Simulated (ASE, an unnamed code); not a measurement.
# A ladder of settings on C6BrNF4 (C2/c) (96 atoms), part 2 of 2

One fixed geometry of C6BrNF4 (C2/c) (96 atoms) is solved on a ladder of settings. A setting counts as converged where the r.m.s. difference of forces stays under 1 % of the r.m.s. force.

unnamed code; Kohn-Sham DFT, PBE, PAW (set soft_2), plane waves.

The cell: 48 C, 8 Br, 8 N and 32 F. The cell is under 6 Å thick along one periodic direction.

So far. Step 10 (Γ point alone): Forces differ from the reference by 77 meV/Å r.m.s., 7.2 % of their size, far over a tolerance of 1 %; the energy by -12 meV/atom, the pressure by -0.27 GPa and the gap by +0.011 eV. The setting is coarser than the default on purpose. Step 11 (A changed input): The fault in the input: a zero in the k-mesh (kpoints.mp_grid.grid = [0, 3, 1]). The fix is to set kpoints.mp_grid.grid back to [1, 3, 1].

### 14. What the reference run shows

The comparisons rest on this run, so its electronic structure is set out here.

Length of the force by element:

| element | coordination | atoms | mean length of the force (eV/Å) | spread | least | most |
| --- | --- | --- | --- | --- | --- | --- |
| Br | all | 8 | 0.399 | 0.217 | 0.0652 | 0.870 |
| C | all | 48 | 2.13 | 0.981 | 0.136 | 4.74 |
| F | all | 32 | 0.922 | 0.667 | 0.0871 | 2.82 |
| N | all | 8 | 1.38 | 0.861 | 0.541 | 2.69 |

Löwdin charges by element (they lack the spilled electrons, 0.051 e an atom on average):

| element | coordination | atoms | mean charge (e) | spread | least | most |
| --- | --- | --- | --- | --- | --- | --- |
| Br | all | 8 | 0.161 | 0.026 | 0.121 | 0.209 |
| C | all | 48 | 0.212 | 0.172 | -0.109 | 0.354 |
| F | all | 32 | -0.199 | 0.0168 | -0.242 | -0.169 |
| N | all | 8 | -0.0176 | 0.0085 | -0.0309 | -0.0082 |

Density of states as counts of states in windows of 1 eV (from the Fermi level), total and the larger projections:

| from (eV) | to (eV) | total | F p | C p | Br p | N p |
| --- | --- | --- | --- | --- | --- | --- |
| -14 | -13 | 2.1 | 0.1 | 0.8 | 0.0 | 0.1 |
| -13 | -12 | 9.9 | 1.1 | 3.8 | 0.2 | 0.8 |
| -12 | -11 | 24.9 | 8.0 | 9.0 | 0.1 | 0.8 |
| -11 | -10 | 13.7 | 5.4 | 5.1 | 0.1 | 1.3 |
| -10 | -9 | 40.0 | 18.7 | 16.0 | 0.5 | 0.8 |
| -9 | -8 | 37.4 | 17.8 | 14.7 | 0.3 | 2.4 |
| -8 | -7 | 34.6 | 21.3 | 11.8 | 0.3 | 0.6 |
| -7 | -6 | 45.9 | 29.3 | 8.5 | 5.6 | 0.4 |
| -6 | -5 | 48.3 | 31.7 | 4.9 | 0.6 | 9.1 |
| -5 | -4 | 46.8 | 25.3 | 13.9 | 4.5 | 1.5 |
| -4 | -3 | 16.1 | 2.1 | 4.4 | 7.9 | 1.4 |
| -3 | -2 | 20.3 | 1.1 | 3.1 | 14.2 | 1.4 |
| -2 | -1 | 33.1 | 5.3 | 17.4 | 4.8 | 4.0 |
| -1 | 0 | 2.7 | 0.2 | 1.1 | 0.3 | 0.8 |
| 0 | 1 | 4.4 | 0.1 | 1.2 | 0.1 | 2.9 |
| 1 | 2 | 3.7 | 0.1 | 1.0 | 0.1 | 2.3 |
| 2 | 3 | 16.5 | 1.4 | 7.5 | 2.9 | 0.6 |
| 3 | 4 | 31.3 | 2.2 | 22.7 | 2.2 | 1.3 |
| 4 | 5 | 11.3 | 0.9 | 4.4 | 0.9 | 0.3 |

Between -26 and -14 eV lie 76 more states.

The stored curve holds about 452 of the 512 electrons; the rest, give or take the few that broadening carries across the Fermi level, lie in deeper levels below its range.

The levels nearest the highest filled one (over half full), pooled over k-points and spins:

| level less the highest filled one (eV) | occupation |
| --- | --- |
| -0.246 | 2 |
| -0.225 | 2 |
| -0.160 | 2 |
| -0.153 | 2 |
| -0.0113 | 2 |
| 0 | 2 |
| 1.67 | 0 |
| 1.68 | 0 |
| 1.80 | 0 |
| 1.81 | 0 |
| 1.84 | 0 |
| 1.87 | 0 |

Valence density in the ac plane at fractional y = 0.286, with atoms of C and Br and F within 0.2 Å of it. It is the smooth field of the valence electrons, not physical close to the nuclei.

Ten steps, logarithmic in the rise over the least value, from '0' (0.00 × 1e0 e/Å³) to '9' (9.98 × 1e0 e/Å³), each cell a mean:
```
113321000000000000000122221000245445431
257752000000011000000000000001244444321
245521012332333211123222221000012222111
000000012223566544555446653100000000000
100000000113466556654334431000000000011
100000000011222333321111100000000000011
111000000000001111123444333211000000000
000000000000136653456655665421100000000
100111000000246644454434565433321000111
211233322100011111211111233223210025774
113444553100000000000000000000000136874
023554543100123332100000000000000012210
012333310012345543111344210000000000000
000000000012345543225898520000000000000
111000000001123443335675200000012222111
432222100000011111221110000001134555555
421121000000000000000000000012455566665
211110011110000000000000000013443223443
345443444421000000000000000000000001112
566666554310000000000000000000000122223
444444431100000012222222221000001222223
100111110000002588743344432210000000001
000000000000003699632245554320000011100
000000000000001222101234554210013444321
```
Columns run along a (13.7 Å), rows up along c (18.1 Å). Atoms in or near the plane, at fractional coordinates: C at (0.05, 0.19), C at (0.95, 0.31), C at (0.14, 0.18), C at (0.85, 0.32), Br at (0.87, 0.97), F at (0.43, 0.07), F at (0.57, 0.43).

Electrostatic potential energy in the ac plane at fractional y = 0.286, with atoms of C and Br and F within 0.2 Å of it. With pseudopotentials it is smooth inside the atoms' cores, unlike the true potential.

Ten even steps from '0' (-44 eV) to '9' (8 eV), each cell a mean:
```
999899999999999999999999999999972000489
973269999999999999999999999999973224799
987799999998888999998899999999999889999
999999999988633576554576469999999999999
999999999998511440157888899999999999999
999999999999888988899999999999999999999
999999999999999999987668877899999999999
999999999999996578763025201689999999999
999999999999985677567787546789999999999
999988889999999999999999988899999997448
998510038999999999999999999999999994358
998300159999998889999999999999999999999
999877899999841268999988999999999999999
999999999999864578887201799999999999999
999999999999988778887557999999999999999
788999999999999999999999999999985226645
789999999999999999999999999999862124001
899999999999999999999999999999888888778
854687778999999999999999999999999999999
300230048999999999999999999999999999988
877865689999999999988999999999999999998
999999999999999842478876788999999999999
999999999999999512589875325899999999999
999999999999999999999985237999998655899
```
Columns run along a (13.7 Å; values clipped at the 3rd and 97th percentile), rows up along c (18.1 Å). Atoms in or near the plane, at fractional coordinates: C at (0.05, 0.19), C at (0.95, 0.31), C at (0.14, 0.18), C at (0.85, 0.32), Br at (0.87, 0.97), F at (0.43, 0.07), F at (0.57, 0.43).

Mean Löwdin charges: Br +0.16, C +0.21, F -0.20, N -0.02 e (they miss 0.96 % of the electrons, so they add up to more than the cell's charge). Charges this small depend on the projection, at times even in sign. The largest share in the top eV of filled states is C p (55 % of the projected weight), and in the lowest eV of empty states N p (67 % of the projected weight).

### 15. Structure statistics

Bonds and neighbours are counted at the geometry of the runs.

Density 2.37 g/cm³, 14.11 Å³ an atom.

Pair distribution functions g(r), in bins of 0.2 Å:

| r (Å) | total | C-C | C-F | C-Br | C-N | F-F | F-Br |
| --- | --- | --- | --- | --- | --- | --- | --- |
| 1.20 | 0.43 | 0.00 | 0.65 | 0.00 | 0.00 | 0.00 | 0.00 |
| 1.40 | 5.32 | 11.65 | 5.65 | 0.00 | 5.49 | 0.00 | 0.00 |
| 1.60 | 0.00 | 0.00 | 0.00 | 0.00 | 0.00 | 0.00 | 0.00 |
| 1.80 | 0.20 | 0.00 | 0.00 | 2.42 | 0.00 | 0.00 | 0.00 |
| 2.00 | 0.06 | 0.00 | 0.00 | 0.76 | 0.00 | 0.00 | 0.00 |
| 2.20 | 0.11 | 0.00 | 0.34 | 0.00 | 0.00 | 0.00 | 0.00 |
| 2.40 | 2.65 | 3.83 | 3.74 | 0.00 | 5.31 | 0.00 | 0.00 |
| 2.60 | 0.35 | 0.07 | 0.00 | 0.00 | 0.44 | 1.94 | 0.00 |
| 2.80 | 0.99 | 1.70 | 0.35 | 2.76 | 0.00 | 0.94 | 0.00 |
| 3.00 | 0.97 | 0.30 | 0.30 | 0.00 | 1.20 | 3.11 | 3.61 |
| 3.20 | 0.61 | 0.10 | 0.57 | 0.00 | 1.08 | 1.14 | 1.63 |
| 3.40 | 0.41 | 0.16 | 0.29 | 0.71 | 0.58 | 0.74 | 1.40 |
| 3.60 | 1.52 | 0.00 | 2.32 | 1.96 | 2.25 | 0.59 | 3.63 |
| 3.80 | 0.81 | 0.51 | 0.90 | 0.80 | 1.40 | 0.00 | 1.35 |
| 4.00 | 1.43 | 1.15 | 2.11 | 0.80 | 1.04 | 1.16 | 1.04 |
| 4.20 | 1.14 | 0.34 | 1.52 | 2.48 | 0.95 | 0.61 | 0.00 |
| 4.40 | 0.85 | 1.02 | 0.72 | 1.07 | 2.30 | 0.67 | 0.00 |
| 4.60 | 0.46 | 0.22 | 0.43 | 0.98 | 0.79 | 0.59 | 0.81 |
| 4.80 | 1.54 | 1.28 | 1.10 | 3.45 | 2.16 | 1.29 | 0.73 |
| 5.00 | 0.73 | 1.19 | 0.96 | 0.28 | 0.17 | 0.55 | 0.00 |
| 5.20 | 1.17 | 1.54 | 1.01 | 0.26 | 0.78 | 1.76 | 1.87 |
| 5.40 | 1.08 | 1.03 | 1.31 | 0.38 | 1.12 | 1.07 | 0.78 |
| 5.60 | 1.22 | 1.31 | 1.32 | 0.36 | 0.00 | 2.17 | 1.59 |
| 5.80 | 0.71 | 0.62 | 0.72 | 0.58 | 0.34 | 0.28 | 1.83 |
| 6.00 | 1.00 | 1.25 | 0.99 | 0.78 | 0.55 | 1.37 | 0.46 |
| 6.20 | 1.09 | 1.31 | 0.95 | 1.21 | 0.37 | 1.54 | 1.42 |
| 6.40 | 0.73 | 0.94 | 0.57 | 0.75 | 0.44 | 0.64 | 1.14 |
| 6.60 | 0.79 | 1.12 | 0.81 | 0.75 | 1.29 | 0.07 | 0.00 |

Bonds by pair of elements; cutoffs follow the first minimum of g(r), held within bounds set by covalent radii, and pairs that aren't listed don't count as bonded:

| pair A-B | cutoff (Å) | bonds | mean length (Å) | spread (Å) | shortest (Å) | B about A | A about B |
| --- | --- | --- | --- | --- | --- | --- | --- |
| C-C | 1.82 | 48 | 1.39 | 0.03 | 1.32 | 2 | 2 |
| C-F | 1.62 | 32 | 1.33 | 0.03 | 1.28 | 0.667 | 1 |
| C-Br | 2.33 | 8 | 1.88 | 0.028 | 1.83 | 0.167 | 1 |
| C-N | 1.79 | 8 | 1.43 | 0.023 | 1.39 | 0.167 | 1 |
| N-N | 1.6 | 4 | 1.27 | 0.02 | 1.25 | 1 | 1 |

How many atoms have how many bonded neighbours:

| element | mean | 1 | 2 | 3 |
| --- | --- | --- | --- | --- |
| Br | 1 | 8 | 0 | 0 |
| C | 3 | 0 | 0 | 48 |
| F | 1 | 32 | 0 | 0 |
| N | 2 | 0 | 8 | 0 |

Bond angles (no mean is given where the spread exceeds 20°):

| angle | count | mean (°) | spread (°) |
| --- | --- | --- | --- |
| C-C-F | 64 | 119 | 2.2 |
| C-C-C | 48 | 120 | 3.2 |
| C-C-N | 16 | 121 | 3.6 |
| Br-C-C | 16 | 121 | 2.9 |
| C-N-N | 8 | 123 | 2.3 |

Rings of the network by King's shortest-path rule, up to 12 atoms, one path for each pair of neighbours; H, halogens, alkali and alkaline-earth atoms are left out, and the last column divides by all other atoms, bonded or not:

| ring size (atoms) | rings | per network atom |
| --- | --- | --- |
| 6 | 8 | 0.143 |

Counting bonds as in the table, all Br atoms have 1, all C atoms have 3, all F atoms have 1 and all N atoms have 2 bonded neighbours. The C-C-F angle averages 119° with a spread of 2°. All rings counted have 6 atoms.

Local excerpt of 8 atoms (numbers count through the whole input) about C21, picked at random; x, y, z are measured from there.

| atom | x | y | z | distance (Å) | bonds | Löwdin charge (e) | Fx | Fy | Fz (eV/Å) |
| --- | --- | --- | --- | --- | --- | --- | --- | --- | --- |
| C21 | 0.00 | 0.00 | 0.00 | 0.00 | 3 | 0.31 | -1.81 | 0.52 | 0.04 |
| F77 | 1.30 | -0.09 | -0.12 | 1.31 | 1 | -0.18 | 1.20 | -0.02 | 0.05 |
| C13 | -0.55 | 1.04 | 0.81 | 1.42 | 3 | 0.32 | -0.75 | -2.35 | -1.34 |
| C29 | -0.84 | -0.95 | -0.66 | 1.43 | 3 | 0.04 | 1.84 | 0.64 | 0.88 |
| F69 | 0.30 | 1.83 | 1.42 | 2.33 | 1 | -0.19 | 0.46 | 0.92 | 0.58 |
| C37 | -2.17 | -0.82 | -0.40 | 2.35 | 3 | 0.34 | -2.15 | -0.74 | -0.39 |
| C5 | -1.95 | 1.09 | 0.99 | 2.45 | 3 | -0.10 | 2.09 | 0.94 | 0.57 |
| N61 | -0.37 | -2.16 | -1.25 | 2.52 | 2 | -0.03 | 1.49 | 0.78 | -2.09 |

The column of bonds counts only the pairs C-C within 1.82 Å, C-F within 1.62 Å, C-Br within 2.33 Å, C-N within 1.79 Å, N-N within 1.60 Å; other neighbours, such as metal atoms beside each other in a compound, aren't counted, and periodic images can show an atom twice.

### 16. What came out

| Quantity | Value |
| --- | --- |
| free energy per atom | -658.3390 eV/atom |
| density | 2.373 g/cm³ |
| pressure | 3.166 GPa |
| r.m.s. force component | 1.067 eV/Å |
| gap (highest filled to lowest empty level) | 1.666 eV |
| wall time of the 9 DFT runs | 19 min |

What this shows: Tightening the reference moves its forces by 0.22 % with a cutoff of 600 eV and 0.051 % with the k-mesh 2×4×2, within the tolerance. Of the other numerical variants, support functions low (0.34 %) stays within 1 % of the reference; Γ point alone (7.2 %) lies over 1 %. Among the changes of functional, dispersion, potentials or spin set against this reference, functional PBEsol moves the forces most, by 168 meV/Å r.m.s. (16 %). At 96 atoms the run with support functions low takes roughly 2.9 times the time of plane waves (whose run also made extra analyses, so the like-for-like ratio is larger), in 13 SCF cycles against 10. Differences between support functions and plane waves include what basis error the plane-wave run still has.

The highest filled and lowest empty levels differ by 1.67 eV (on the run's k-points); a semilocal functional tends to put such gaps too low. Counting bonds as in the table, all Br atoms have 1, all C atoms have 3, all F atoms have 1 and all N atoms have 2 bonded neighbours.

**Limits.** The geometry starts from published positions, was displaced at random and isn't relaxed at this level: its force components are 1.1 eV/Å r.m.s. The pressure of 3.2 GPa belongs to a cell and atoms that aren't relaxed at this level.

Measured cost of this study's runs, whether or not they are used above (C6BrNF4, 96 atoms), on shared hosts:

| program | run | level | k-mesh | cutoff | hardware | wall time |
| --- | --- | --- | --- | --- | --- | --- |
| ASE | building the cell | – | – | – | 1 thread of Intel Xeon at 2.80GHz (Skylake/Cascade Lake) | 3.3 s |
| unnamed code | SCF and DOS | PBE | 1×3×1 | 420 eV | 4 threads of Arm Neoverse V2 | 60 s |
| unnamed code | SCF and DOS | PBE | 2×4×2 | 420 eV | 4 threads of Arm Neoverse V2 | 4.8 min |
| unnamed code | SCF and DOS | PBEsol | 1×3×1 | 420 eV | 4 threads of Arm Neoverse V2 | 57 s |
| unnamed code | SCF and DOS | PBE | 1×3×1 | 1050 eV | 4 threads of Arm Neoverse V2 | 5.6 min |
| unnamed code | SCF and DOS | PBE | 1×3×1 | 600 eV | 4 threads of Arm Neoverse V2 | 93 s |
| unnamed code | SCF | PBE, low-accuracy support functions | 1×3×1 | 420 eV | 4 threads of Arm Neoverse V2 | 2.9 min |
| unnamed code | SCF and DOS | PBE | 1×3×1 | 500 eV | 4 threads of Arm Neoverse V2 | 72 s |
| unnamed code | SCF and DOS | PBE+D3(BJ) | 1×3×1 | 420 eV | 4 threads of Arm Neoverse V2 | 55 s |
| unnamed code | SCF and DOS (altered settings) | PBE | 1×1×1 | 420 eV | 4 threads of Arm Neoverse V2 | 16 s |

[Logs are printed without paths, hosts, clocks, repeated set-up lines and the standing remarks that a program may print on its own settings, such as how far it seeks lower states.]

[Hosts, paths, dates, database ids (printed as entryN), source tags and the programs' standing remarks are cut or masked in the printed files.]
